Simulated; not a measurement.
# Lattice dynamics of EuP (R-3m)

Wanted: vibrations and spectra of EuP (R-3m); the cell is already relaxed.

Calculated with an electronic-structure code; DFT PBEsol+U, scalar-relativistic, plane waves, PAW.

## 1. The structure

Symmetry: R-3m, No. 166, trigonal system. Conventional cell: a = 4.144 Å, b = 4.144 Å, c = 10.281 Å, α = 90.00°, β = 90.00°, γ = 120.00°. Eu has 6 P at 2.94 Å nearest. Nearest to P lie 6 Eu at 2.94 Å. Farther neighbours are not listed.

## 2. Zone-centre response

The cell comes from relaxations at this level that are not shown. The zone centre is the only wavevector solved here; it holds the modes that light can see, as far as symmetry allows. No field response is asked, since the mesh shows no gap.

File input.yaml:

```yaml
crystal:
  lattice:
    - [2.9302559621, 0.0, -2.9302559621]
    - [2.9302559621, -2.9302559621, 0.0]
    - [-2.9805726459, -2.9805726459, -5.910828608]
  atoms:
    - { symbol: Eu, position: [0.0, 0.5, 0.5], spin: -7.41 }
    - { symbol: Eu, position: [0.0, 0.0, 0.0], spin: 7.41 }
    - { symbol: P, position: [0.5, 0.25, 0.75] }
    - { symbol: P, position: [0.5, 0.75, 0.25] }
kpoints:
  mp_grid: { grid: [12, 12, 12] }
hamiltonian:
  xc: pbesol
  hubbard: { sites: [{ species: Eu, l: f, u_eff: 6.0 }] }
scf:
  occupations: { method: gaussian, width: 0.15 }
  convergence: { dr2_threshold: 1.0e-10 }
output:
  eigenvalues: true
  populations: true
magnetization:
  spin_polarized: true
phonons:
  method: dfpt
```

The run is started by

```
> dft run input.yaml --threads 8 --pin off --max-ram 14336MiB --backend cpu --events-out ev --progress --plain --runs-dir out
```

Numbers of over 12 decimals in the logs are rounded to 6 here.

The log of the run:

```text
Eu: projections on atomic orbitals take those of the free atom [Kr 4d10] 4f7 5s2 5p6 5d0 6s2, of charge +0.00 (hamiltonian.pseudopotentials.projection_atoms); the dataset's partial waves leave at most 1.0e-3 of an orbital's norm unspanned inside its sphere
P: projections on atomic orbitals take those of the free atom [Ne] 3s2 3p3, of charge +0.00 (hamiltonian.pseudopotentials.projection_atoms); the dataset's partial waves leave at most 1.0e-7 of an orbital's norm unspanned inside its sphere
Engine: dft, aarch64-unknown-linux-gnu
Pseudopotentials: kind: paw
Pseudopotential: Eu, paw, valence charge 17, recommended cutoff 420 eV (normal), Eu.paw
Pseudopotential: P, paw, valence charge 5, recommended cutoff 420 eV (normal), P.paw
Functional definition: PBEsol
  exchange = pbesol_x
  correlation = pbesol_c
Crystal: 4 atoms, lattice volume = 101.938 Å³
Basis set: ecut = 420 eV, 1937 PW (Γ), exchange–correlation on 100×100×100 points (8 copies of the dense FFT grid, shifted against one another)
Bands: 38, of which v1, the nominal top of the filled ones, is band 22 counted from 1 (21 counted from 0)
Symmetry: 12 space group operations
Space group: R-3m (ITA 166), of the structure as read, at distance tolerance 4.7e-5 Å
Magnetic group: BNS 166.102 (UNI 1332), of the structure as read, at distance tolerance 4.7e-5 Å
k-points: 189 of 1728
Non-local potential: Eu, projectors of the file, l = 0: 3, l = 1: 2, l = 2: 2, l = 3: 3
Non-local potential: P, projectors of the file, l = 0: 2, l = 1: 2, l = 2: 2
PAW form: soft (Blöchl's): semilocal exchange-correlation on the pseudo side does not see the compensation charge
PAW frozen core: Eu, regenerated for the run's functional, and the local potential with it (the file was generated under x = pbe(κ = 0.804, μ = 0.219515), c = pbe(β = 0.066725))
PAW frozen core: P, regenerated for the run's functional, and the local potential with it (the file was generated under x = pbe(κ = 0.804, μ = 0.219515), c = pbe(β = 0.066725))
PAW one-centre angular grid: Eu, 590 points (default); XC on 64 Gauss nodes
PAW one-centre angular grid: P, 110 points (default); XC on 64 Gauss nodes
Initial density: superposition of atomic densities (chi_scale 0.1, normalization cell)
Starting magnetic order: antiferromagnet; a translation exchanges its spin sublattices: spin-degenerate at every k-point
Initial wavefunctions: pseudopotential atomic-orbital guess
Functional: x = pbesol(κ = 0.804, μ = 0.123457), c = pbesol(β = 0.046)
Initial density: handed on by an earlier stage of this run
SCF 1 converged in 12 iterations: F = -18811.795717 eV  dr2 = 2.51e-11
  greatest PAW one-centre occupation: 1.000 electrons in one spin orbital (limit 2), on the Eu atom at site 0 (counted from 0), in its partial waves of l = 0
Bands: 36, of which v1, the nominal top of the filled ones, is band 22 counted from 1 (21 counted from 0)
k-points: 476 of 1728 (irreducible under 2 space group operations, time reversal used)
Initial density: read from a saved state, or passed on in memory by an earlier SCF of this step, an earlier step, the calling program or the single point that the run made first
Stability of the state it starts from, as read at its close in the collinear treatment: not read negative (Ritz values of 1 − χ₀K, real part plus size of imaginary part, from 0.74 to 0.99, by its mixing steps under the symmetry group of the SCF that read it); nothing settles its magnetic order
Starting moments: Σ|m| = 14.82 μB on 2 of 4 sites; this step starts from the density that it was given
the translation (0, 0.5, 0.5) carries every atom to within crystal.symmetry.tolerance of an atom of its element with the starting moment reversed, but both spin channels are solved: the run starts from a saved state that isn't shown to keep it, or this solve from the single point that its walk made first
iter 1 solved again at ethr=6.25e-8 eV; its pass at ethr=3.10e-3 eV (dr2=2.75e-5 eV) is discarded
SCF iter   1: F=—  HF=-18811.795717 eV  |F-HF|=—  |Δ(HF+E_count)|=         —  Δρ=2.63e-7 (↑2.16e-7 ↓2.63e-7)  dr2=2.39e-10  dr2_m=1.94e-11  M=-0.000 μB ∫|m|=14.068 μB  β_m=0.30  ethr=6.25e-8  ⟨swp⟩=4.4  Hψ=292589  notcnv=0
eigensolver tolerance schedule: the retry pair's looser diagonalisation over-reported the residual by 114797.05 of it (diagonalisation noise at an unbounded share of the residual, at the tolerance the schedule requests for it); recorded, not acted on — ethr = c·dr2/N_el stays at c = 1.0e-1
preconditioner: auto → Kerker (q_TF=auto, 2.372 Å⁻¹)  [metal: Δε(μ)=0.006 eV  Ē_g=12.526 eV  σ=0.150 eV  W_gap=0.02  n_scr=28 (ndim 8)  ℏωp=23.3 eV  f_vac=0.000  D(μ)=3.92/eV (n_scr^D=28)]
spin=Collinear: Kerker preconditioning applied to the charge; magnetization (m = ρ↑ − ρ↓) channel mixes plain (no charge-response kernel on spin).
SCF iter   2: F=—  HF=-18811.795717 eV  |F-HF|=—  |Δ(HF+E_count)|=   5.87e-8  Δρ=7.23e-8 (↑6.83e-8 ↓7.23e-8)  dr2=1.34e-11  dr2_m=2.20e-12  M=0.000 μB ∫|m|=14.068 μB  β_m=0.28  ethr=1.00e-12  ⟨swp⟩=14.5  Hψ=309558  notcnv=0
SCF iter   3: F=-18811.795717 eV  HF=-18811.795717 eV  |F-HF|=0.00e0  |Δ(HF+E_count)|=    0.00e0  Δρ=4.78e-8 (↑4.78e-8 ↓4.19e-8)  dr2=7.16e-12  dr2_m=7.82e-13  M=-0.000 μB ∫|m|=14.068 μB  ethr=1.00e-12  ⟨swp⟩=4.9  Hψ=136198  notcnv=0
SCF 2 converged in 3 iterations: F = -18811.795717 eV  dr2 = 7.16e-12
DFPT response loops at Γ: preconditioner auto → Kerker (q_TF=auto, 2.372 Å⁻¹) (partly filled bands, converged f_vac=0.000); β = 1.00, the filter's whole step (`scf.mixing.beta` (0.30) is not read by the response loops under this deck's `scf.mixing.preconditioner`; to damp them name `kerker` or `kerker_dos`, under which they read `scf.mixing.beta`, and type it under 1.00, their step now; both keys bind the ground state too); Broyden in place of MSR1
SCF converged after 3 iterations
Magnetization: -0.0000 μB (22.0000 up, 22.0000 down)
Absolute magnetization: 14.0699 μB (∫|ρ↑−ρ↓|, with the PAW one-centre terms)
Spin contamination: 6.9761 ħ² per cell (⟨S²⟩ above its minimum at these occupations)
Per-site moments (μB) at R_I (Å): [(-6.736371, 1.213942), (6.736370, 1.213942), (-2.2908244251929825e-7, 1.213942), (-2.290824420226017e-7, 1.213942)]
Free energy (F): -18811.795717 eV
Harris-Foulkes:  -18811.795717 eV  (|F-HF|=0.00e0)
Internal energy: -18811.751656 eV  (E = F + TS)
E sigma→0 (E₀):  -18811.773686 eV
Entropy (-TS):   -0.044061 eV (-11.015 meV/atom)
Fermi energy:    8.781788 eV
--- Per-component energies (eV) ---
  E_band       = -30.023210
  E_kinetic    = 850.609689
  E_local      = -4224.619936  (includes V_loc(G=0)·N_el)
  E_nonlocal   = 1011.851908
  E_hartree    = 1679.443519
  E_xc         = -476.765015
  E_vxc        = -529.840862  (∫ρ·V_xc dr)
  E_hubbard    = 1.074529  (on-site DFT+U / exact-exchange correction)
  E_vhub       = -38.882235  (the Hubbard potential's part of the band-sum identity)
  E_paw        = -13679.128425  (= ΣΔE_a)
  E_vpaw       = -458.028907  (= ΣTr[D̂ρ^β])
  E_aug_tail   = 0.000006  (compensation charges beyond the density's cutoff)
  E_ewald      = -3975.483785
  E_core_change = 1.265854  (= ΣΔE_core)
  E_smearing   = -0.044061  (= −TS)
  E_closure    = -0.000000  (closes the sum)
  Σ components = -18811.795717   (vs F -18811.795717, Δ=0.00e0)
--- Band table (eV; the first three rows and the last of 952) ---
  k-point 0 ↑: bands = [... 18 lower, 7.8346, 7.8346, 9.9964, 10.0579, 10.0579, 11.7869, 11.9050, 11.9050, ... 10 higher]
  k-point 1 ↑: bands = [... 18 lower, 7.8677, 7.8677, 9.8663, 9.9861, 9.9861, 11.8381, 11.9438, 11.9438, ... 10 higher]
  k-point 2 ↑: bands = [... 18 lower, 7.9533, 7.9533, 9.5478, 9.8017, 9.8017, 11.9373, 12.0470, 12.0470, ... 10 higher]
  k-point 475 ↓: bands = [... 18 lower, 7.7412, 7.8016, 7.8162, 9.2653, 9.3381, 9.8058, 13.9106, 14.0656, ... 10 higher]
Occupation matrices written to <dir>
--- Phonons (Γ-DFPT): 3 representative perturbations + reference, on 476 of 1728 k-points (Σ response iterations 40) ---
  k mesh reduced under 2 symmetry operations, with k and −k counted as one. Each operation leaves every solved perturbation unchanged. A smaller set is not considered because the run has a Hubbard term
  ASR residual: 3.662e-5 → 0.000e0 eV/Å²; symmetrization residual: 1.635e-7 eV/Å²
  ASR residual per site (eV/Å²): 1.05e-5 3.66e-5 2.22e-5 2.22e-5
  Γ frequencies (cm⁻¹): 0.00 0.00 0.00 99.80 99.80 119.60 175.13 176.20 176.20 221.68 222.20 222.20
  non-analytic LO–TO correction: not included (Born effective charges unavailable; polar crystals: no LO–TO splitting at Γ)
--- Löwdin populations: 4 sites ---
  site symbol       q [e]    m [muB]
     0     Eu     16.9717    -6.9992
     1     Eu     16.9717     6.9992
     2      P      5.0013    -0.0000
     3      P      5.0013    -0.0000
  spilling = 0.001227 (of n_electrons = 44.000000)
```

Elapsed: 10 min, on 8 threads of Arm Neoverse V2, shared host; peak memory 8.4 GiB.

The column dr2 measures how far the density is from self-consistency, as an energy; F and HF (Harris–Foulkes) agree once it is small.

This step gave:

```
absolute magnetization                                  : 14.07 μB
site moments                                            : -6.736, 6.736, -2.29e-7, -2.29e-7 μB
volume per atom                                         : 25.48 Å³
gap on the k-mesh                                       : 0 eV
sum-rule residual before enforcement                    : 3.66e-5 eV/Å²
highest optical mode at the zone centre (no LO-TO term) : 222.2 cm⁻¹
lowest optical zone-centre mode                         : 99.8 cm⁻¹
```

Patterns of degenerate modes are one choice out of their space. The modes at Γ (shares of kinetic energy by element, %):

```csv
mode,frequency (cm⁻¹),Eu %,P %
1,0.0,83,17
2,0.0,83,17
3,0.0,83,17
4,99.8,100,0
5,99.8,100,0
6,119.6,100,0
7,175.1,0,100
8,176.2,0,100
9,176.2,0,100
10,221.7,17,83
11,222.2,17,83
12,222.2,17,83
```

Displacements in mode 5 (99.8 cm⁻¹), the largest set to 1:
```
Eu1 -1.00  0.50  0.50
Eu2  1.00 -0.50 -0.50
P3   0.00  0.00  0.00
P4   0.00  0.00  0.00
```

Displacements in mode 12 (222.2 cm⁻¹), the largest set to 1:
```
Eu1 -0.20  0.17  0.03
Eu2 -0.20  0.17  0.03
P3   1.00 -0.85 -0.15
P4   1.00 -0.85 -0.15
```

Before it was imposed, the acoustic sum rule was missed by 3.7e-5 eV/Å². Small misses are needed for a sound result but don't prove that mesh and cutoff are converged. The lowest optical mode is real, 99.8 cm⁻¹.

## 3. Outcome

```
space group (within 0.01 Å)                             : R-3m
volume per atom                                         : 25.5 Å³
electronic character                                    : no gap on this mesh
highest optical mode at the zone centre (no LO-TO term) : 222 cm⁻¹
lowest optical zone-centre mode                         : 99.8 cm⁻¹
imaginary modes at Γ (the only wavevector solved)       : none
net magnetic moment of the cell as run                  : -6.6e-7 μB
```

**Reading.** No mode at the zone centre of the cell as run is imaginary. The optical modes at Γ span 100 to 222 cm⁻¹. No dispersion was computed. The highest mode in this list at Γ, 222.2 cm⁻¹, is mostly motion of P (83 % of the kinetic energy). The magnetic order is imposed (antiferromagnetic, q = (0.5, 0.5, 0.5), in the reciprocal basis of the primitive cell) and the runs use its cell of 4 atoms, a multiple of the chemical cell, so that Γ here also holds zone-boundary modes of the chemical cell; it can lower the symmetry of the database entry. The magnetic state is the one that the run reached from its starting moments; a lower one was not ruled out. With no gap, or one that is small against the smearing, the frequencies hang on the k mesh and the smearing, most of all near Kohn anomalies. Spin-orbit coupling is left out, which can matter for the heavy elements here. These are harmonic frequencies at zero temperature: anharmonic shifts, linewidths and thermal expansion are left out.

[Logs are printed without paths, hosts, clocks, repeated set-up lines and the standing remarks that a program may print on its own settings, such as how far it seeks lower states.]

[Hosts, paths, dates, database ids (printed as entryN), source tags and the programs' standing remarks are cut or masked in the printed files.]
